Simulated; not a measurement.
# Bands by layer and vacuum level of the (100) face of hcp Re (12-atom slab), part 2 of 3

Aim: the bands that angle-resolved photoemission would see on the (100) face of hcp Re (12-atom slab), and the vacuum level. Spin–orbit coupling is left out of the bands unless a step names it.

DFT, PBEsol, plane-wave PAW, default files, scalar-relativistic.

So far, work function, upper face (eV): step 3 (relaxing the atoms) 4.80.

## (4) Layer-resolved bands, DOS and potential

This is the main run. States are solved along the surface zone's path and weighed by where they lie along the normal, since photoemission sees the top layers.

input.yaml reads:

```yaml
crystal:
  lattice:
    - [2.7608, 0.0, 0.0]
    - [0.0, 4.4582, 0.0]
    - [0.0, 0.0, 26.7515889855]
  atoms:
    - { symbol: Re, position: [1.0, 0.25, 0.73232943] }
    - { symbol: Re, position: [0.5, 0.75, 0.7078430307] }
    - { symbol: Re, position: [0.5, 0.25, 0.6483869802] }
    - { symbol: Re, position: [1.0, 0.75, 0.6193047461] }
    - { symbol: Re, position: [1.0, 0.25, 0.559583325] }
    - { symbol: Re, position: [0.5, 0.75, 0.529791663] }
    - { symbol: Re, position: [0.5, 0.25, 0.470208337] }
    - { symbol: Re, position: [1.0, 0.75, 0.440416675] }
    - { symbol: Re, position: [1.0, 0.25, 0.3806952539] }
    - { symbol: Re, position: [0.5, 0.75, 0.3516130198] }
    - { symbol: Re, position: [0.5, 0.25, 0.2921569693] }
    - { symbol: Re, position: [1.0, 0.75, 0.26767057] }
kpoints:
  mp_grid: { grid: [14, 8, 1] }
scf:
  occupations: { method: fermi_dirac, width: 0.05 }
  n_extra_bands: 12
hamiltonian:
  xc: pbesol
  pseudopotentials: { kind: paw }
output:
  forces: true
  write_potential: true
  volumetric_format: []
  efg: { contact_densities: true }
  dos:
    projected: true
    de: 0.05
    e_range: [-30, 12]
    method: { smearing: { sigma: 0.15, scheme: gaussian } }
  eigenstates:
    kpoints:
      - [0.5, 0.0, 0.0]
      - [0.45833333, 0.0, 0.0]
      - [0.41666667, 0.0, 0.0]
      - [0.375, 0.0, 0.0]
      - [0.33333333, 0.0, 0.0]
      - [0.29166667, 0.0, 0.0]
      # [... 28 more points ...]
      - [0.5, 0.16666667, 0.0]
      - [0.5, 0.08333333, 0.0]
    e_range: [-8.0, 4.0]
    unfold:
      supercell_matrix: [[1, 0, 0], [0, 1, 0], [0, 0, 1]]
      layers:
        axis: 3
        edges: [0.118147, 0.366154, 0.401515, 0.598485, 0.633845, 0.881852]
```

Run with:

```sh
$ dft run input.yaml --threads 4 --pin off --max-ram 12288MiB --backend cpu --events-out ev --progress --plain --runs-dir out
```

Numbers of over 12 decimals in the logs are rounded to 6 here.

Output:

```text
[...]
Re: output.efg is read without spin–orbit coupling, which moves field gradients at and beside such atoms by some per cent and up to a factor of two; PAW files take it under magnetization.noncollinear and magnetization.spin_orbit
[...]
Crystal: 12 atoms, lattice volume = 329.264 Å³
Basis set: ecut = 420 eV, 6475 PW (Γ), exchange–correlation on 40×60×360 points (8 copies of the dense FFT grid, shifted against one another)
Bands: 102, of which v1, the nominal top of the filled ones, is band 90 counted from 1 (89 counted from 0)
Symmetry: 8 space group operations
[...]
k-points: 40 of 112
[...]
SCF iter   1: F=—  HF=-128841.976037 eV  |F-HF|=—  |Δ(HF+E_count)|=         —  Δρ=9.64e-3  dr2=2.41e0  ethr=1.77e-3  ⟨swp⟩=9.2  Hψ=19808  notcnv=0  defer=9
[...]
SCF iter   8: F=-128841.904252 eV  HF=-128841.904252 eV  |F-HF|=1.69e-8  |Δ(HF+E_count)|=   7.89e-8  Δρ=3.40e-6  dr2=6.95e-8  ethr=5.56e-11  ⟨swp⟩=16.5  Hψ=40160  notcnv=0
SCF 1 converged in 8 iterations: F = -128841.904252 eV  dr2 = 6.95e-8
[...]
SCF converged after 8 iterations
Free energy (F): -128841.904252 eV
[...]
Internal energy: -128841.812647 eV  (E = F + TS)
E sigma→0 (E₀):  -128841.858449 eV
Entropy (-TS):   -0.091605 eV (-7.634 meV/atom)
Fermi energy:    10.652191 eV
[...]
--- Forces (eV/Å), atoms counted from 1 ---
  atom   1  Re     0.00000000     0.00000000     0.01278644
  atom   2  Re     0.00000000     0.00000000     0.01874739
  atom   3  Re     0.00000000     0.00000000    -0.02486187
  atom   4  Re     0.00000000     0.00000000     0.00781973
  atom   5  Re     0.00000000     0.00000000    -0.19501162
  atom   6  Re     0.00000000     0.00000000     0.02474752
  atom   7  Re     0.00000000     0.00000000    -0.02474752
  atom   8  Re     0.00000000     0.00000000     0.19501162
  atom   9  Re     0.00000000     0.00000000    -0.00781973
  atom  10  Re     0.00000000     0.00000000     0.02486187
  atom  11  Re     0.00000000     0.00000000    -0.01874739
  atom  12  Re     0.00000000     0.00000000    -0.01278644
  max |Σ_I F_I| component: 2.26e-17 eV/Å
--- PAW observables at the nuclei: V_zz in 10²¹ V/m², potentials from the cell's mean, atoms counted from 1 ---
  atom   1  Re V_zz =   +51.337030   η = 0.4877   by run symmetry: allowed
            electrostatic potential = -15127.624232 V   contact ρ = 9531560.953741 e/Å³
  atom   2  Re V_zz =   +28.514750   η = 0.1552   by run symmetry: allowed
            electrostatic potential = -15127.577798 V   contact ρ = 9531548.174176 e/Å³
  atom   3  Re V_zz =    -3.778382   η = 0.8571   by run symmetry: allowed
            electrostatic potential = -15127.670285 V   contact ρ = 9531533.727951 e/Å³
  atom   4  Re V_zz =    -4.304663   η = 0.4531   by run symmetry: allowed
            electrostatic potential = -15127.767448 V   contact ρ = 9531512.825461 e/Å³
  atom   5  Re V_zz =    -5.629829   η = 0.0499   by run symmetry: allowed
            electrostatic potential = -15127.829595 V   contact ρ = 9531521.847751 e/Å³
  atom   6  Re V_zz =    -7.295735   η = 0.2268   by run symmetry: allowed
            electrostatic potential = -15127.827553 V   contact ρ = 9531521.372075 e/Å³
  atom   7  Re V_zz =    -7.295735   η = 0.2268   by run symmetry: allowed
            electrostatic potential = -15127.827553 V   contact ρ = 9531521.372075 e/Å³
  atom   8  Re V_zz =    -5.629829   η = 0.0499   by run symmetry: allowed
            electrostatic potential = -15127.829595 V   contact ρ = 9531521.847751 e/Å³
  atom   9  Re V_zz =    -4.304663   η = 0.4531   by run symmetry: allowed
            electrostatic potential = -15127.767448 V   contact ρ = 9531512.825461 e/Å³
  atom  10  Re V_zz =    -3.778382   η = 0.8571   by run symmetry: allowed
            electrostatic potential = -15127.670285 V   contact ρ = 9531533.727951 e/Å³
  atom  11  Re V_zz =   +28.514750   η = 0.1552   by run symmetry: allowed
            electrostatic potential = -15127.577798 V   contact ρ = 9531548.174176 e/Å³
  atom  12  Re V_zz =   +51.337030   η = 0.4877   by run symmetry: allowed
            electrostatic potential = -15127.624232 V   contact ρ = 9531560.953741 e/Å³
--- Band table (eV; the first three rows and the last of 40) ---
  k-point 0: bands = [... 86 lower, 9.9286, 10.0050, 10.0494, 10.1896, 10.2447, 10.2472, 10.5260, 10.6341, ... 8 higher]
  k-point 1: bands = [... 86 lower, 9.9411, 10.0518, 10.2135, 10.3172, 10.4725, 10.7497, 10.7906, 10.8219, ... 8 higher]
  k-point 2: bands = [... 86 lower, 9.7472, 9.9255, 10.2711, 10.5673, 10.6373, 10.7149, 10.8237, 11.0763, ... 8 higher]
  k-point 39: bands = [... 86 lower, 10.7929, 10.7929, 11.2615, 11.2615, 11.5900, 11.5900, 12.0492, 12.0492, ... 8 higher]
```

Wall time 80 s (4 threads of Intel Xeon at 2.50GHz (Skylake/Cascade Lake), shared host); peak memory 1.7 GiB.

This step gave:

* free energy: -128841.9043 eV
* energy at zero smearing: -128841.8584 eV
* smearing term TS: 0.09161 eV
* Fermi energy: 10.65 eV
* zero of energy: Fermi level
* share of occupied states in no projected shell: 0.0212 of the occupied states in the window
* DOS at the Fermi level: 11.29 states/eV/cell
* work function, upper face: 4.782 eV
* work function, lower face: 4.782 eV

A(k,E), total over k along the path and E. Zero: Fermi level.

Ten even steps from '_' (0.3 eV⁻¹) to '@' (14.7 eV⁻¹), each cell a mean:
```
::::--::::--++--::::::--::::--==::--::::::::::::..__..--==----==--::::::::
____........::==--::::::--==**--::::====------::::::==++++==--==::::..____
______......::--====++++++++++==::--++==========++**####******----::::..__
::::......::--==******++++++==----==--==------==++++====--========--::::::
====----::--==****##########++==++++======::----::------------------======
++====++========**##%%@@@@########==--==++++--::::------::----::------==++
==++++++****++****##%%%%%%######********++**++==--==----::::::::::------==
********++++****++++==++++****++++********++******++----::::::::::--==++**
++++++====++++====--======--================++****++--::::......------==++
::::::--====::------------==--------::::------++==--::........::::::..--::
----======--==------::......--::::------==++++----------------::----====--
----------==------....______..::::----====++**%%####**++++======----++==--
......::--====--..............::----========----==++++********++==++--....
::::::------==--::..________::::::::::::......::::::::::::::----======::::
::::----==--====----..............________..::....::::::........----==--::
##****++++++======------::::::::::......::::..::--::::----------------++##
****++==--::::::------::::::::::::::::::::::======------------======--==**
====--::..____....::--------::::::------==++----==++++++++++++==--::--====
__....::....____....::::::--::::--======--::::--::....::--------::::::..__
________..__________........::::::::::::::::::..______________......______
__________..____________..______....::::::..______________________________
__________..______________________......__________________________________
```
Columns: k along the path (Å⁻¹) from 0 to 3.69 (not evenly spaced); rows upwards: E (eV) from -7.7 to 1.08.

A(k,E), top over k along the path and E. Zero: Fermi level.

Ten even steps from '_' (0.06 eV⁻¹) to '@' (3.92 eV⁻¹), each cell a mean:
```
====++==--==**==--------------==----::::::::::--......--==----====----====
......::::..--==--::::--==++**--::--==========--::--==++==----==::--::....
______....::::--==++**++++++++++----======++======++++**++++++----::--..__
::........::::==******++++++========------------==--====--====------::--::
====--::::::--==++########**==--==++====--::::::::--==----------::------==
======++========****##@@@@##******====++**++------====--::----::::----====
----==++##**==****##%%######**##******++++****++++++----::::::::::--------
++++++++++++**##++++====++##**==++++++++++==++****==--::::::::::::----++++
----------++**====----------====--==========++++++==--::::......----------
::::::--====--::::----::::--::----::::::------++==--::..........::::::::::
====++**++--------::::......::::::------==++++------====----::::----======
++++++======----::..________..::--------====++******++++========----++++++
::::::::--==--::..............::::--------------========++++++==--==--::::
::::::::::------::..________................::------::..::::::----==--::::
::::::--------------::........__..________::--....::::::........------::::
++++++++========--------::::::::::......::::....::::----==========----++++
**++==--::::::::----::::::::::::::::----::::--------------======------==**
::::::....____....::------::::::::::------==------============--::::----::
____........____....::::::::::::--------::::::::........::::::::::::....__
________..__..____..........::::::::::::::::..__________________..________
__________..____________....____............______________________________
______________________________..__....____________________________________
```
Columns: k along the path (Å⁻¹) from 0 to 3.69 (not evenly spaced); rows upwards: E (eV) from -7.7 to 1.08.

A(k,E), middle over k along the path and E. Zero: Fermi level.

Ten even steps from '_' (0.11 eV⁻¹) to '@' (4.86 eV⁻¹), each cell a mean:
```
__________::==--::..::::::::--++::::..........______..::------==--..______
______..__..::==--::..::----**::..::----::..::....::--****++==++....______
______......::--====++++++++==::::--**==========++%%@@@@######==--::..____
::::::::::----++**********++==::::++--++====++**%%##++==--==========--::::
++====--====++####%%%%%%%%@@##++**====--==----==::::--::------==--==****++
++++++++++++++==**##%%@@@@%%%%@@##==----==++--::..::::----------------**++
##**********++**####%%%%@@%%##++++**********==::::--==----::------==--==##
**********++++++++++++++++++****++**######**####****==----------::==**++**
######++==========--======----++++==------==++##@@**==--::::..::--::::==##
::::::====--::----========++----==------------==--::::........::--::..==::
::::::----==========--::::::==::::------==****==------------------::--::::
......::::======--::..____..::::::--====++**%%@@@@%%##++++++++========::..
......::--====--::............------========----==++########**++==**--....
::::--========----..________::----::::::..........::::::------==++++++--::
--==++==========----..............__________......::::::......::--==++++--
%%##**++++++++==++--==------::::::..____......--==--::::--------------**%%
**##**++==--------==------::::::::::......--****====----------==++======**
++++++::........::::--------::::::--====****==--++******++++++==----==**++
....::::....____....::::::----::::==**++--::::==--::::--====++--------....
______....__..____..........::------::::::::--..__________......::..______
________....____________............::::--::______________________________
__________..__________________..__..::::..________________________________
```
Columns: k along the path (Å⁻¹) from 0 to 3.69 (not evenly spaced); rows upwards: E (eV) from -7.7 to 1.08.

Peaks of A(k,E) at the labelled points: for each region the eleven nearest the zero at most, each over 6 % of that point's highest, and the highest may be left out; weight and spread sum the levels within three half widths or 0.3 eV, so near peaks share levels. Peaks of the spectral function, the first 40 of 102 rows:

```tsv
point	weight on	E (eV)	A (1/eV)	weight near the peak	rms spread of levels (eV)
X	total	-5.76	8.244	11	0.239
X	total	-5.32	13.41	14	0.279
X	total	-4.34	4.607	2	0.006
X	total	-3.46	6.655	5	0.156
X	total	-2.1	10.11	9	0.189
X	total	-1.4	7.896	11	0.386
X	total	-0.96	8.061	10	0.337
X	total	1.06	5.336	4	0.146
X	top	-5.34	3.299	2.922	0.234
X	top	-4.34	1.272	0.574	0.006
X	top	-3.46	2.605	1.936	0.145
X	top	-1.9	2.453	2.271	0.232
X	top	-0.98	2.339	2.245	0.278
X	top	-0.56	1.567	2.042	0.229
X	top	1.04	2.323	1.792	0.145
X	middle	-5.8	3.616	3.886	0.261
X	middle	-5.22	4.736	4.697	0.259
X	middle	-4.34	1.722	0.759	0.006
X	middle	-3.16	1.424	0.983	0.213
X	middle	-2.18	4.38	3.311	0.152
X	middle	-1.4	4.116	3.629	0.296
X	middle	-0.9	2.57	4.382	0.363
X	middle	-0.64	2.692	2.229	0.191
Γ	total	-7.04	2.293	2	0.282
Γ	total	-6.44	4.559	5	0.221
Γ	total	-6.04	5.745	6	0.278
Γ	total	-5.26	5.892	5	0.264
Γ	total	-3.92	2.289	1	0
Γ	total	-2.68	5.987	5	0.199
Γ	total	-2.36	6.351	8	0.347
Γ	total	-1.16	15.71	18	0.307
Γ	total	0.2	8.229	7	0.247
Γ	total	1.02	4.619	4	0.29
Γ	top	-7.04	0.611	0.423	0.267
Γ	top	-6.42	1.111	1.194	0.214
Γ	top	-6.04	1.391	1.414	0.27
Γ	top	-5.26	1.48	1.293	0.268
Γ	top	-3.92	0.601	0.27	0
Γ	top	-2.34	1.476	1.853	0.345
Γ	top	-1.9	2.139	2.608	0.353
```

The DOS has structure finer than the step of the table below, so its rows give means over 0.5 eV, whole bins alone (the curve runs from -11.6 to 0.825 eV). Peaks (eV: height): total -5.28: 13.1, -4.28: 12.7, -3.17: 15.4, -1.27: 17.5; Re 5d -5.17: 11.3, -4.28: 11.3, -3.17: 14.0, -1.27: 15.7; Re 6s -8.88: 0.919, -8.38: 1.10, -6.47: 3.02, -0.78: 1.22; Re 6p* -3.17: 0.463, -0.78: 0.915.

* holds the states left over by the projection beside any projected weight of its own. The DOS by E, zero at the Fermi level; means over each step; values in states/eV/cell:

```tsv
E (eV)	total	Re 5d	Re 6s	Re 6p*
-10.5	0	0	0	0
-10.0	0.0232	3.5e-5	0.0230	1.4e-4
-9.5	0.298	9.4e-4	0.294	0.00296
-9.0	0.671	0.00853	0.650	0.0125
-8.5	0.776	0.0241	0.732	0.0201
-8.0	1.07	0.0671	0.973	0.0320
-7.5	1.46	0.161	1.25	0.0482
-7.0	2.10	0.463	1.57	0.0667
-6.5	6.28	3.53	2.64	0.114
-6.0	9.09	6.36	2.58	0.147
-5.5	11.1	9.04	1.92	0.176
-5.0	10.5	9.13	1.21	0.182
-4.5	9.91	8.67	1.00	0.231
-4.0	10.8	9.93	0.643	0.262
-3.5	13.1	12.0	0.759	0.345
-3.0	11.8	10.8	0.664	0.365
-2.5	11.2	10.3	0.544	0.309
-2.0	16.1	14.6	0.922	0.504
-1.5	16.6	15.0	1.02	0.575
-1.0	16.1	14.3	1.07	0.760
-0.5	13.3	11.6	0.906	0.768
0.0	11.2	9.73	0.739	0.722
0.5	8.13	7.12	0.464	0.553
```

(Part 2 of 3 ends here.)

[Logs are printed without paths, hosts, clocks, repeated set-up lines and the standing remarks that a program may print on its own settings, such as how far it seeks lower states.]

[Hosts, paths, dates, database ids (printed as entryN), source tags and the programs' standing remarks are cut or masked in the printed files.]

[Maps of the electrostatic potential energy from the program leave out the sawtooth potential of an applied field or a dipole correction, so their vacuum need not be flat; work functions include it.]
